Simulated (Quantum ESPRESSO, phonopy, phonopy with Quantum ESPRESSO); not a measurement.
# Calculated records

**Grüneisen parameters and expansion of AlAs (F-43m)**

Symmetry: F-43m, No. 216, cubic system. Conventional cell: a = 5.636 Å, b = 5.636 Å, c = 5.636 Å, α = 90.00°, β = 90.00°, γ = 90.00°. Al has 4 As at 2.44 Å nearest. Nearest to As lie 4 Al at 2.44 Å. Farther neighbours are not listed.

```xyz
2
Lattice="0.0000 2.8180 2.8180 2.8180 0.0000 2.8180 2.8180 2.8180 0.0000" Properties=species:S:1:pos:R:3 pbc="T T T"
Al    0.0000    0.0000    0.0000
As    1.4090    1.4090    1.4090
```

```
method                                 : DFT LDA, scalar-relativistic, plane waves, GBRV ultrasoft pseudopotentials
program                                : Quantum ESPRESSO 7.5, phonopy with Quantum ESPRESSO 4.10.0 / 7.5 and phonopy 4.10.0
settings of one run                    : cutoff 40 Ry, 6×6×6 k-mesh, fixed occupations, 2×2×2 supercell, supercell k mesh 3×3×3, displacement 0.02 Å
notes                                  : The q-mesh is coarse, and the expansion can converge slowly with it.
volume expansion coefficient at 300 K  : 8.35 1e-6/K
isothermal bulk modulus at 300 K       : 72.81 GPa
C_P at 300 K                           : 21.97 J/mol-atom/K
Grüneisen parameter at 300 K           : 0.375
mean mode Grüneisen parameter at 300 K : 0.351
```

Near room temperature AlAs expands by 8.35 × 10⁻⁶/K in volume by LDA, with C_P = 22.0 J/(mol K) per mole of atoms and B_T = 72.8 GPa. At low temperature the volume shrinks on warming, because modes with negative Grüneisen parameters outweigh the rest; the coefficient turns positive near 130 K.

Wall times in the study that this comes from, which may hold more runs than are used here (LDA, AlAs, cutoff 40 Ry), on shared hosts:

| program | run | atoms | k-mesh | supercell | hardware | runs | wall time |
| --- | --- | --- | --- | --- | --- | --- | --- |
| Quantum ESPRESSO's pw.x | SCF | 2 | 6×6×6 | – | 8 MPI ranks of Arm Neoverse V1 | 1 | 1.4 s |
| Quantum ESPRESSO's pw.x | cell relaxation | 2 | 8×8×8 | – | 8 MPI ranks of Arm Neoverse V1 | 1 | 5.3 s |
| Quantum ESPRESSO's pw.x | SCF | 2 | 8×8×8 | – | 8 MPI ranks of Arm Neoverse V1 | 6 | 1.8 to 2.6 s each |
| Quantum ESPRESSO's ph.x | phonons by linear response | 2 | 8×8×8 | – | 8 MPI ranks of Arm Neoverse V1 | 6 | 17 to 19 s each |
| Quantum ESPRESSO's pw.x | SCF | 16 in the unit cell | 3×3×3 | 2×2×2 | 4 MPI ranks of Arm Neoverse V1 | 7 | 53 to 66 s each |

Each time is that of one step. Some steps read the files of earlier runs, which need not all be listed here.

[Logs are printed without paths, hosts, clocks, repeated set-up lines and the standing remarks that a program may print on its own settings, such as how far it seeks lower states.]

[Hosts, paths, dates, database ids (printed as entryN), source tags and the programs' standing remarks are cut or masked in the printed files.]

[A step with changed settings may run another functional than the one named; its input shows which.]
